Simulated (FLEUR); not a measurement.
# MnH2O2 (Pyrochroite): parallel and opposed starts, part 2 of 4

Wanted: the moments of MnH2O2 (Pyrochroite) and the energy of each order that was tried.

FLEUR MaX-R8.1; PBE with U = 4 eV on Mn d; all-electron FLAPW, Dirac cores, scalar-relativistic bands.

So far, largest spin moment in the muffin-tin sphere (μB): step 2 (start 1: ferro +) 4.74.

### Step 3. Order 2, typed as antiferro q=(0,1/2,1/2) +-

Another pattern of signs weighs the neighbour shells otherwise.

This order needs a doubled cell of 10 atoms. The mesh is halved along the doubled vector, so that both cells sample the same points. The k list default-1 (kpts.xml, not shown) is a Γ-centred 8×4×8 mesh.

The input, inp.xml:

```
<?xml version="1.0" encoding="UTF-8" standalone="no"?>
<fleurInput fleurInputVersion="0.39">
   <comment>
      MnH2O2
   </comment>
   <calculationSetup>
      <cutoffs Kmax="4.4" Gmax="13.2" GmaxXC="13.2" numbands="0"/>
      <scfLoop itmax="120" minDistance="0.0001" maxIterBroyd="15" imix="Anderson" alpha="0.05" precondParam="0.0" spinf="2.0" sdNocoIR="T"/>
      <coreElectrons ctail="T" frcor="F" kcrel="0" coretail_lmax="0"/>
      <xcFunctional name="pbe" relativisticCorrections="F"/>
      <magnetism jspins="2"/>
      <soc l_soc="F" theta="0.0" phi="0.0" spav="F"/>
      <expertModes spex="0" secvar="F"/>
      <geometryOptimization l_f="F" forcealpha="1.0" forcemix="BFGS" epsdisp="0.00001" epsforce="0.00001"/>
      <ldaU l_linMix="F" mixParam="0.05" spinf="1.0"/>
   </calculationSetup>
   <cell>
      <bzIntegration valenceElectrons="58.0" mode="hist" fermiSmearingEnergy="0.00183747">
         <kPointListSelection listName="default-1"/>
         <xi:include xmlns:xi="http://www.w3.org/2001/XInclude" href="kpts.xml"> </xi:include>
      </bzIntegration>
      <xi:include xmlns:xi="http://www.w3.org/2001/XInclude" href="sym.xml"> </xi:include>
      <bulkLattice scale="1.0">
         <bravaisMatrix>
            <row-1>    6.1416099049499993     0.0000000000000000     0.0000000000000000</row-1>
            <row-2>   -6.1416099049499993    10.6375803956438340     0.0000000000000000</row-2>
            <row-3>   -3.0708049524749996     5.3187901978219170     8.4659730382080003</row-3>
         </bravaisMatrix>
      </bulkLattice>
   </cell>
   <atomSpecies>
      <species name="Manganese 4.501" element="Mn" atomicNumber="25">
         <mtSphere radius="2.8" gridPoints="925" logIncrement="0.013"/>
         <atomicCutoffs lmax="10" lnonsphr="8"/>
         <electronConfig flipSpins="F">
            <coreConfig>(1s1/2) (2s1/2) (2p1/2) (2p3/2)</coreConfig>
            <valenceConfig>(3s1/2) (3p1/2) (3p3/2) (4s1/2) (3d3/2) (3d5/2)</valenceConfig>
            <stateOccupation state="(3d3/2)" spinUp="1.7505" spinDown="0.2495"/>
            <stateOccupation state="(3d5/2)" spinUp="3.0" spinDown="0.0"/>
         </electronConfig>
         <energyParameters s="4" p="4" d="3" f="4"/>
         <ldaU l="2" U="4.0" J="0.0" l_amf="F"/>
         <lo type="SCLO" l="0" n="3" eDeriv="0"/>
         <lo type="SCLO" l="1" n="3" eDeriv="0"/>
      </species>
      <species name="Manganese -4.501" element="Mn" atomicNumber="25">
         <mtSphere radius="2.8" gridPoints="925" logIncrement="0.013"/>
         <atomicCutoffs lmax="10" lnonsphr="8"/>
         <electronConfig flipSpins="F">
            <coreConfig>(1s1/2) (2s1/2) (2p1/2) (2p3/2)</coreConfig>
            <valenceConfig>(3s1/2) (3p1/2) (3p3/2) (4s1/2) (3d3/2) (3d5/2)</valenceConfig>
            <stateOccupation state="(3d3/2)" spinUp="0.2495" spinDown="1.7505"/>
            <stateOccupation state="(3d5/2)" spinUp="0.0" spinDown="3.0"/>
         </electronConfig>
         <energyParameters s="4" p="4" d="3" f="4"/>
         <ldaU l="2" U="4.0" J="0.0" l_amf="F"/>
         <lo type="SCLO" l="0" n="3" eDeriv="0"/>
         <lo type="SCLO" l="1" n="3" eDeriv="0"/>
      </species>
      <species name="Hydrogen (H)" element="H" atomicNumber="1">
         <mtSphere radius="0.79" gridPoints="263" logIncrement="0.03"/>
         <atomicCutoffs lmax="6" lnonsphr="4"/>
         <electronConfig flipSpins="F">
            <coreConfig></coreConfig>
            <valenceConfig>(1s1/2)</valenceConfig>
            <stateOccupation state="(1s1/2)" spinUp="0.500000" spinDown="0.500000"/>
         </electronConfig>
         <energyParameters s="1" p="2" d="3" f="4"/>
      </species>
      <species name="Oxygen (O)" element="O" atomicNumber="8">
         <mtSphere radius="1.03" gridPoints="341" logIncrement="0.03"/>
         <atomicCutoffs lmax="6" lnonsphr="4"/>
         <electronConfig flipSpins="F">
            <coreConfig>(1s1/2)</coreConfig>
            <valenceConfig>(2s1/2) (2p1/2) (2p3/2)</valenceConfig>
            <stateOccupation state="(2p1/2)" spinUp="0.666667" spinDown="0.666667"/>
            <stateOccupation state="(2p3/2)" spinUp="1.333333" spinDown="1.333333"/>
         </electronConfig>
         <energyParameters s="2" p="2" d="3" f="4"/>
      </species>
   </atomSpecies>
   <atomGroups>
      <atomGroup species="Manganese 4.501">
         <relPos label="                   1">.0000000000 .0000000000 .0000000000</relPos>
         <force calculate="T" relaxXYZ="TTT"/>
      </atomGroup>
      <atomGroup species="Manganese -4.501">
         <relPos label="                   2">.0000000000 1.000/2.000 .0000000000</relPos>
         <force calculate="T" relaxXYZ="TTT"/>
      </atomGroup>
      <atomGroup species="Hydrogen (H)">
         <relPos label="                   3">1.000/3.000 .1103333334 .4460000000</relPos>
         <relPos label="                   5">-1.000/3.000 -.1103333333 -.4460000000</relPos>
         <force calculate="T" relaxXYZ="TTT"/>
      </atomGroup>
      <atomGroup species="Hydrogen (H)">
         <relPos label="                   4">1.000/3.000 -.3896666667 .4460000000</relPos>
         <relPos label="                   6">-1.000/3.000 .3896666666 -.4460000000</relPos>
         <force calculate="T" relaxXYZ="TTT"/>
      </atomGroup>
      <atomGroup species="Oxygen (O)">
         <relPos label="                   7">1.000/3.000 .2203333334 .2260000000</relPos>
         <relPos label="                   9">-1.000/3.000 -.2203333334 -.2260000000</relPos>
         <force calculate="T" relaxXYZ="TTT"/>
      </atomGroup>
      <atomGroup species="Oxygen (O)">
         <relPos label="                   8">1.000/3.000 -.2796666666 .2260000000</relPos>
         <relPos label="                  10">-1.000/3.000 .2796666667 -.2260000000</relPos>
         <force calculate="T" relaxXYZ="TTT"/>
      </atomGroup>
   </atomGroups>
   <output dos="F" band="F" slice="F">
      <bandDOS minEnergy="-.5*Htr" maxEnergy="0.5*Htr" sigma="0.015" storeEVData="T"/>
      <plotting iplot="0" polar="F">
         <plot TwoD="T" vec1="  1.0  0.0  0.0" vec2="  0.0  1.0  0.0" vec3="  0.0  0.0  1.0" zero="  0.0  0.0  0.0" file="plot"/>
      </plotting>
      <moessbauerParams electricFieldGradient="F" isomerShift="F" coreHyperfine="F" valenceHyperfine="F"/>
   </output>
</fleurInput>
```

The input, crystal.txt:

```
MnH2O2
&input film=F cartesian=F /
3.25000000000  0.00000000000  0.00000000000
-3.25000000000  5.62916512460  0.00000000000
-1.62500000000  2.81458256230  4.48000000000
1.8897261246
1.0 1.0 1.0

10
25 0.00000000000  0.00000000000  0.00000000000 : 4.501
25 0.00000000000  0.50000000000  0.00000000000 : -4.501
1 0.33333333335  0.11033333335  0.44600000000
1 0.33333333335  0.61033333335  0.44600000000
1 0.66666666665  0.88966666665  0.55400000000
1 0.66666666665  0.38966666665  0.55400000000
8 0.33333333340  0.22033333340  0.22600000000
8 0.33333333335  0.72033333335  0.22600000000
8 0.66666666660  0.77966666660  0.77400000000
8 0.66666666665  0.27966666665  0.77400000000

&kpt div1=8 div2=4 div3=8 gamma=T /
```

Started as:

```bash
$ OMP_NUM_THREADS=1 inpgen -f crystal.txt > inpgen.log  # inp.xml is then edited as shown
$ OMP_NUM_THREADS=1 mpirun -n 4 fleur_MPI > fleur.log
```

Output:

```text
[banner, memory and clock lines left out]
Welcome to FLEUR        (www.flapw.de)
      MaX-Release 8.1          (www.max-centre.eu)

 ========== k-point set info ==========
 Selected k-point list: default-1
 k-point list type: mesh
 8 x 4 x 8
 Number of k points: 132

 ------------Calculation Setup---------------------------
 Number of PE/node        :            4
 Number of OMP-threads    :            1
 k-points in parallel     :            4
 pe's per k-point         :            1
 No of k-point loops      :           33
 Eigenvalue solver        :       lapack
 Number of basis functions:          881
 Approximate size of matrices (H+S) per k-point:         0.012 GB
 no density matrix found ... skipping LDA+U
Nuclear radius smaller than smallest radial mesh point for atom type 3 -- skipping its core isomer shift
Nuclear radius smaller than smallest radial mesh point for atom type 4 -- skipping its core isomer shift
 Reset of history
 Iteration:     1   Distance:      25.28059488 me/bohr^3
Nuclear radius smaller than smallest radial mesh point for atom type 3 -- skipping its core isomer shift
Nuclear radius smaller than smallest radial mesh point for atom type 4 -- skipping its core isomer shift
 Iteration:     2   Distance:      23.59209698 me/bohr^3
Nuclear radius smaller than smallest radial mesh point for atom type 3 -- skipping its core isomer shift
Nuclear radius smaller than smallest radial mesh point for atom type 4 -- skipping its core isomer shift
 Iteration:     3   Distance:      21.83405318 me/bohr^3
Nuclear radius smaller than smallest radial mesh point for atom type 3 -- skipping its core isomer shift
Nuclear radius smaller than smallest radial mesh point for atom type 4 -- skipping its core isomer shift
 Iteration:     4   Distance:      13.57334250 me/bohr^3
Nuclear radius smaller than smallest radial mesh point for atom type 3 -- skipping its core isomer shift
Nuclear radius smaller than smallest radial mesh point for atom type 4 -- skipping its core isomer shift
 Iteration:     5   Distance:       7.73596859 me/bohr^3
Nuclear radius smaller than smallest radial mesh point for atom type 3 -- skipping its core isomer shift
Nuclear radius smaller than smallest radial mesh point for atom type 4 -- skipping its core isomer shift
 Iteration:     6   Distance:       2.18950533 me/bohr^3
Nuclear radius smaller than smallest radial mesh point for atom type 3 -- skipping its core isomer shift
Nuclear radius smaller than smallest radial mesh point for atom type 4 -- skipping its core isomer shift
 Iteration:     7   Distance:       0.77906107 me/bohr^3
Nuclear radius smaller than smallest radial mesh point for atom type 3 -- skipping its core isomer shift
Nuclear radius smaller than smallest radial mesh point for atom type 4 -- skipping its core isomer shift
 Iteration:     8   Distance:       0.70753989 me/bohr^3
Nuclear radius smaller than smallest radial mesh point for atom type 3 -- skipping its core isomer shift
Nuclear radius smaller than smallest radial mesh point for atom type 4 -- skipping its core isomer shift
 Iteration:     9   Distance:       0.06763503 me/bohr^3
Nuclear radius smaller than smallest radial mesh point for atom type 3 -- skipping its core isomer shift
Nuclear radius smaller than smallest radial mesh point for atom type 4 -- skipping its core isomer shift
 Iteration:    10   Distance:       0.04678602 me/bohr^3
Nuclear radius smaller than smallest radial mesh point for atom type 3 -- skipping its core isomer shift
Nuclear radius smaller than smallest radial mesh point for atom type 4 -- skipping its core isomer shift
 Iteration:    11   Distance:       0.01325681 me/bohr^3
Nuclear radius smaller than smallest radial mesh point for atom type 3 -- skipping its core isomer shift
Nuclear radius smaller than smallest radial mesh point for atom type 4 -- skipping its core isomer shift
 Iteration:    12   Distance:       0.01034512 me/bohr^3
Nuclear radius smaller than smallest radial mesh point for atom type 3 -- skipping its core isomer shift
Nuclear radius smaller than smallest radial mesh point for atom type 4 -- skipping its core isomer shift
 Iteration:    13   Distance:       0.00270855 me/bohr^3
Nuclear radius smaller than smallest radial mesh point for atom type 3 -- skipping its core isomer shift
Nuclear radius smaller than smallest radial mesh point for atom type 4 -- skipping its core isomer shift
 Iteration:    14   Distance:       0.00209096 me/bohr^3
Nuclear radius smaller than smallest radial mesh point for atom type 3 -- skipping its core isomer shift
Nuclear radius smaller than smallest radial mesh point for atom type 4 -- skipping its core isomer shift
 Iteration:    15   Distance:       0.00051396 me/bohr^3
Nuclear radius smaller than smallest radial mesh point for atom type 3 -- skipping its core isomer shift
Nuclear radius smaller than smallest radial mesh point for atom type 4 -- skipping its core isomer shift
 Iteration:    16   Distance:       0.00007253 me/bohr^3

 ********************************************************************
 Run finished successfully
 Stop message:
   all done
 ********************************************************************

--- out.xml (last complete iteration) ---
<iteration numberForCurrentRun="   16" overallNumber="   16">
         [... left out ...]
         <bandgap value="1.7340287060" units="eV"/>
         <sumValenceSingleParticleEnergies value="42.7076691239" units="Htr"/>
         <FermiEnergy value="1.4818209647" units="Htr"/>
         <valenceDensity>
            <mtCharges spin="1">
               <mtCharge atomType="1" total="9.8780719" s="1.2373314" p="3.3583545" d="5.0819752" f="0.1186273"/>
               <mtCharge atomType="2" total="5.1623149" s="1.2040029" p="3.3262448" d="0.4272470" f="0.1211578"/>
               <mtCharge atomType="3" total="0.1676150" s="0.1527673" p="0.0126574" d="0.0018747" f="0.0002800"/>
               <mtCharge atomType="4" total="0.1687522" s="0.1536803" p="0.0128581" d="0.0018942" f="0.0002835"/>
               <mtCharge atomType="5" total="1.4074858" s="0.4469104" p="0.9593018" d="0.0010889" f="0.0001568"/>
               <mtCharge atomType="6" total="1.4216963" s="0.4501933" p="0.9700583" d="0.0012504" f="0.0001657"/>
            </mtCharges>
            <mtCharges spin="2">
               <mtCharge atomType="1" total="5.1623149" s="1.2040029" p="3.3262448" d="0.4272470" f="0.1211578"/>
               <mtCharge atomType="2" total="9.8780719" s="1.2373314" p="3.3583545" d="5.0819752" f="0.1186273"/>
               <mtCharge atomType="3" total="0.1687522" s="0.1536803" p="0.0128581" d="0.0018942" f="0.0002835"/>
               <mtCharge atomType="4" total="0.1676150" s="0.1527673" p="0.0126574" d="0.0018747" f="0.0002800"/>
               <mtCharge atomType="5" total="1.4216963" s="0.4501933" p="0.9700583" d="0.0012504" f="0.0001657"/>
               <mtCharge atomType="6" total="1.4074858" s="0.4469104" p="0.9593018" d="0.0010889" f="0.0001568"/>
            </mtCharges>
            <spinDependentCharge spin="1" total="29.0000000" interstitial="7.6285146" mtSpheres="21.3714854"/>
            <spinDependentCharge spin="2" total="29.0000000" interstitial="7.6285146" mtSpheres="21.3714854"/>
            <totalCharge value="58.0000000000"/>
         </valenceDensity>
         [... left out ...]
         <magneticMomentsInMTSpheres units="muBohr">
            <globalMagMoment atomType="1" vec="0.00000   0.00000   4.71576"/>
            <localMagMoment atomType="1" vec="0.00000   0.00000   4.71576"/>
            <globalMagMoment atomType="2" vec="0.00000   0.00000  -4.71576"/>
            <localMagMoment atomType="2" vec="0.00000   0.00000  -4.71576"/>
            <globalMagMoment atomType="3" vec="0.00000   0.00000  -0.00114"/>
            <localMagMoment atomType="3" vec="0.00000   0.00000  -0.00114"/>
            <globalMagMoment atomType="4" vec="0.00000   0.00000   0.00114"/>
            <localMagMoment atomType="4" vec="0.00000   0.00000   0.00114"/>
            <globalMagMoment atomType="5" vec="0.00000   0.00000  -0.01421"/>
            <localMagMoment atomType="5" vec="0.00000   0.00000  -0.01421"/>
            <globalMagMoment atomType="6" vec="0.00000   0.00000   0.01421"/>
            <localMagMoment atomType="6" vec="0.00000   0.00000   0.01421"/>
         </magneticMomentsInMTSpheres>
         [... left out ...]
         <totalEnergy value="    -2620.1626013393" units="Htr">
            <sumOfEigenvalues value="    -1391.4719431163">
               <coreElectrons value="-1434.1796122402"/>
               <valenceElectrons value="42.7076691239"/>
            </sumOfEigenvalues>
            <densityCoulombPotentialIntegral value="-3856.3725156095"/>
            <densityEffectivePotentialIntegral value="-4038.1936925758"/>
            <chargeDenXCDenIntegral value="-140.4268558338"/>
            <FockExchangeEnergyValence value="0.0000000000"/>
            <FockExchangeEnergyCore value="0.0000000000"/>
         [... left out ...]
            <dftUCorrection value="-0.7694266348"/>
            <tkbTimesEntropy value="0.0000000000"/>
            <freeEnergy value="-2620.1626013393"/>
            <extrapolationTo0K value="-2620.1626013393"/>
         </totalEnergy>
         [... left out ...]
         <ldaUDensityMatrixConvergence>
            <distance spin="1" distance="0.000002"/>
            <distance spin="2" distance="0.000002"/>
         </ldaUDensityMatrixConvergence>
         <densityConvergence units="me/bohr^3">
            <chargeDensity spin="1" distance="0.0000491426"/>
            <chargeDensity spin="2" distance="0.0000491426"/>
            <overallChargeDensity distance="0.0000725308"/>
            <spinDensity distance="0.0000663269"/>
         </densityConvergence>
      </iteration>
```

Wall time 5.7 min (4 MPI ranks of Intel Xeon Platinum 8488C (Sapphire Rapids), shared host); peak memory 0.86 GiB; 23 min of CPU time.

Spin moment in the muffin-tin sphere by atom:

| atom | spin moment in the muffin-tin sphere (μB) |
| --- | --- |
| Mn1 | 4.72 |
| Mn2 | -4.72 |
| H3 | 0.00 |
| H4 | 0.00 |
| H5 | 0.00 |
| H6 | 0.00 |
| O7 | -0.01 |
| O8 | 0.01 |
| O9 | -0.01 |
| O10 | 0.01 |

This step gave:

| Quantity | Value |
| --- | --- |
| free energy | -71298.2566 eV |
| program's band gap on this mesh (in a metal only a level spacing) | 1.734 eV |
| magnetization | 0 μB |
| final state | antiferromagnetic |

It lies 10.9 meV a seeded atom under the first start, and its largest moment is 4.72 μB against 4.74 μB.

(Continued in part 3 of 4.)

[Logs and program files are shortened in this print: banners, set-up blocks, solver, clock and traceback lines can be left out without a mark of their own.]

[Logs are printed without paths, hosts, clocks, repeated set-up lines and the standing remarks that a program may print on its own settings, such as how far it seeks lower states.]

[Hosts, paths, dates, database ids (printed as entryN), source tags and the programs' standing remarks are cut or masked in the printed files.]

[Where a cell is said to come from a database of computed structures, the database is the Materials Project.]
